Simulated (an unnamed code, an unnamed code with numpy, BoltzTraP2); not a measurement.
# Strain and the band edges of CaS (Oldhamite), part 2 of 2

Aim: how do the band edges of CaS (Oldhamite) move and split under small strains?

unnamed code; DFT PBE, scalar-relativistic, plane waves, PAW.

So far. Step 7 (Strained cell: along z, -0.5 %): The run ends at a pressure of 1.11 GPa.

The database entry behind the starting cell differs from later determinations by our own check (0.1 to 0.3 % short, probably kX units), so it need not match the best structure at ambient conditions.

**8. Strained cell: shear along [111], +0.5 %**

A shear along [111] gives the trigonal potential and C44.

The cell differs from the one that the last finished run ended in (a 4.011 → 4.041 Å, b 4.011 → 4.041 Å, c 4.021 → 4.041 Å, α 59.9 → 59.3°, β 59.9 → 59.3°, γ 60.2 → 59.3°).

Input file input.yaml:

```yaml
crystal:
  lattice:
    - [0.02843, 2.857215, 2.857215]
    - [2.857215, 0.02843, 2.857215]
    - [2.857215, 2.857215, 0.02843]
  atoms:
    - { symbol: Ca, position: [0.0, 0.0, 0.0] }
    - { symbol: S, position: [0.5, 0.5, 0.5] }
kpoints:
  mp_grid: { grid: [6, 6, 6] }
hamiltonian:
  xc: pbe
scf:
  occupations: { method: gaussian, width: 0.01 }
  n_extra_bands: 8
output:
  forces: true
  stress: true
  eigenvalues: true
  eigenstates:
    kpoints: [[0.0, 0.5, 0.5], [0.5, 0.0, 0.5], [0.5, 0.5, 0.0], [0.0, 0.0, 0.0]]
  write_potential: true
  volumetric_format: npy
```

Launch:

```console
dft run input.yaml --threads 2 --pin off --max-ram 5120MiB --backend cpu --events-out ev --progress --plain --runs-dir out
```

Numbers of over 12 decimals in the logs are rounded to 6 here.

The program printed:

```text
[...]
Crystal: 2 atoms, lattice volume = 45.955 Å³
Basis set: ecut = 420 eV, 905 PW (Γ), exchange–correlation on 60×60×60 points (8 copies of the dense FFT grid, shifted against one another)
Bands: 16, of which v1, the nominal top of the filled ones, is band 8 counted from 1 (7 counted from 0)
Symmetry: 12 space group operations
[...]
k-points: 32 of 216
[...]
k-point 0: bands = [... 4 lower, -5.3157, 5.9679, 6.0464, 6.0464, 10.0654, 10.2202, 10.2202, 10.2435, ... 4 higher]
  k-point 1: bands = [... 4 lower, -5.1275, 4.9889, 5.6051, 5.6748, 10.1875, 10.5177, 10.6059, 11.4392, ... 4 higher]
  k-point 2: bands = [... 4 lower, -4.7190, 3.5317, 5.0380, 5.1087, 10.5481, 11.4573, 11.5454, 12.7295, ... 4 higher]
  k-point 31: bands = [... 4 lower, -4.5166, 2.8982, 4.9124, 4.9124, 11.2935, 12.0719, 12.1967, 12.1967, ... 4 higher]
[key lines of the parts left out:]
SCF converged after 7 iterations
Free energy (F): -2723.258550 eV
Fermi energy:    7.208273 eV
P = ⅓ Tr σ = 0.8030 GPa (8.030 kbar)
```

The job ended after 1.1 s (2 threads of Intel Xeon Platinum 8259CL at 2.50GHz (Skylake/Cascade Lake), shared host; peak memory 0.38 GiB).

From the run's Fermi level; bands 1 to 8 are filled. Levels at the listed points:

```tsv
k1	k2	k3	band 6 (eV)	band 7 (eV)	band 8 (eV)	band 9 (eV)	band 10 (eV)	band 11 (eV)
0	0.5	0.5	-3.474	-2.034	-1.961	1.162	4.413	4.848
0.5	0	0.5	-3.474	-2.034	-1.961	1.162	4.413	4.848
0.5	0.5	0	-3.474	-2.034	-1.961	1.162	4.413	4.848
0	0	0	-1.24	-1.162	-1.162	2.857	3.012	3.012
```

The run ends at a pressure of 0.80 GPa.

**9. Strained cell: shear along [111], -0.5 %**

The same strain reversed: the difference of the two runs gives the linear term.

The cell differs from the one that the last finished run ended in (a 4.041 → 4.001 Å, b 4.041 → 4.001 Å, c 4.041 → 4.001 Å, α 59.3 → 60.7°, β 59.3 → 60.7°, γ 59.3 → 60.7°).

Edit input.yaml of step 8 so:

```diff
@@ -2,5 +2,5 @@
   lattice:
-    - [0.02843, 2.857215, 2.857215]
-    - [2.857215, 0.02843, 2.857215]
-    - [2.857215, 2.857215, 0.02843]
+    - [-0.02843, 2.828785, 2.828785]
+    - [2.828785, -0.02843, 2.828785]
+    - [2.828785, 2.828785, -0.02843]
   atoms:
```

The program printed:

```text
[...]
Crystal: 2 atoms, lattice volume = 45.954 Å³
Basis set: ecut = 420 eV, 893 PW (Γ), exchange–correlation on 54×54×54 points (8 copies of the dense FFT grid, shifted against one another)
Bands: 16, of which v1, the nominal top of the filled ones, is band 8 counted from 1 (7 counted from 0)
Symmetry: 12 space group operations
[...]
k-points: 32 of 216
[...]
k-point 0: bands = [... 4 lower, -5.3157, 5.9949, 5.9949, 6.0709, 10.1420, 10.1420, 10.1543, 10.3113, ... 4 higher]
  k-point 1: bands = [... 4 lower, -5.1300, 4.9599, 5.6292, 5.6973, 10.1956, 10.5362, 10.6296, 11.4052, ... 4 higher]
  k-point 2: bands = [... 4 lower, -4.7273, 3.5139, 5.0706, 5.1401, 10.5722, 11.4633, 11.5451, 12.7017, ... 4 higher]
  k-point 31: bands = [... 4 lower, -4.4815, 2.9339, 4.8060, 4.8060, 11.1927, 12.1192, 12.2611, 12.2611, ... 4 higher]
[key lines of the parts left out:]
SCF converged after 7 iterations
Free energy (F): -2723.258580 eV
Fermi energy:    7.220515 eV
P = ⅓ Tr σ = 0.8030 GPa (8.030 kbar)
```

Wall time 8.7 s (2 threads); peak memory 0.38 GiB.

From the run's Fermi level; bands 1 to 8 are filled. Levels at the listed points:

```tsv
k1	k2	k3	band 6 (eV)	band 7 (eV)	band 8 (eV)	band 9 (eV)	band 10 (eV)	band 11 (eV)
0	0.5	0.5	-3.486	-2.047	-1.972	1.15	4.401	4.836
0.5	0	0.5	-3.486	-2.047	-1.972	1.15	4.401	4.836
0.5	0.5	0	-3.486	-2.047	-1.972	1.15	4.401	4.836
0	0	0	-1.226	-1.226	-1.15	2.921	2.921	2.934
```

The run ends at a pressure of 0.80 GPa.

**10. Deformation potentials**

Levels of different cells share no zero. Differences between bands need none; single edges are taken against the potential at the nuclei and a deep semicore band.

This step: DFT PBE, scalar-relativistic, plane waves, PAW (unnamed code with numpy post-processing).

Numbers from this step:

```yaml
bulk_modulus: 60.3 GPa
conduction_volume_potential: 5.814 eV, from the deepest semicore band
valence_volume_potential: 3.546 eV, from the deepest semicore band
c11: 131.3 GPa
c12: 24.8 GPa
c44: 33.8 GPa
shear_deformation_potential_b: -0.252 eV (Bir-Pikus, valence band at Γ)
shear_deformation_potential_d: -2.972 eV (Bir-Pikus, valence band at Γ)
u_of_the_x_valleys: 0.549 eV, Herring-Vogt Xi_u of that conduction valley
volume_deformation_potential_of_the_gap: 2.268 eV, dE_gap/dlnV
pressure_coefficient_of_the_gap: -37.6 meV/GPa
```

Central differences at +-0.005; hydro per unit volume strain; trig: xy = yz = xz; mean over a degenerate set; potential at the nuclei: smooth potential under a Gaussian of 0.2 Å, mean over atoms; neither reference gives absolute potentials. Deformation, by row:

```tsv
strain	band	point	kx (Å⁻¹)	ky (Å⁻¹)	kz (Å⁻¹)	dE/d(strain), from the electrostatic potential at the nuclei (eV)	the same from the deepest semicore band (eV)	lowest branch less the mean (eV)	highest branch less the mean (eV)
hydro	conduction	X	-1.105	0	0	4.16	5.814	-	-
hydro	valence	Γ	0	0	0	1.892	3.546	0	0
zz	conduction	X	-1.105	0	0	3.986	5.625	-	-
zz	conduction	X	0	0	-1.105	4.534	6.174	-	-
zz	valence	Γ	0	0	0	1.888	3.528	-0.504	0.252
trig	conduction	X	-1.105	0	0	-0.005	-0.002	-	-
trig	valence	Γ	0	0	0	0.001	0.005	-10.3	5.148
```

One per cent more volume, by uniform scaling, moves the gap of 2.35 eV by +23 meV.

**11. What came out**

```
bulk modulus                            : 60.3 GPa
conduction volume potential             : 5.814 eV, from the deepest semicore band
valence volume potential                : 3.546 eV, from the deepest semicore band
C11                                     : 131.3 GPa
C12                                     : 24.8 GPa
C44                                     : 33.8 GPa
shear deformation potential b           : -0.252 eV (Bir-Pikus, valence band at Γ)
shear deformation potential d           : -2.972 eV (Bir-Pikus, valence band at Γ)
Ξu of the X valleys                     : 0.549 eV, Herring-Vogt Xi_u of that conduction valley
volume deformation potential of the gap : 2.268 eV, dE_gap/dlnV
pressure coefficient of the gap         : -37.6 meV/GPa
```

In words: The gap changes by 2.27 eV per unit of uniform volume strain, and by -38 meV per GPa of hydrostatic pressure. Uniform shrinking of the cell narrows the gap. Differences between bands need no reference. Shifts of a single edge depend on the reference, and neither one used here is absolute. Without spin–orbit coupling the valence top is threefold; the coupling would split off one band and change the heavy-hole masses.

[Launcher and loader lines and one remark on files are left out of these logs.]

[Logs are printed without paths, hosts, clocks, repeated set-up lines and the standing remarks that a program may print on its own settings, such as how far it seeks lower states.]

[Hosts, paths, dates, database ids (printed as entryN), source tags and the programs' standing remarks are cut or masked in the printed files.]
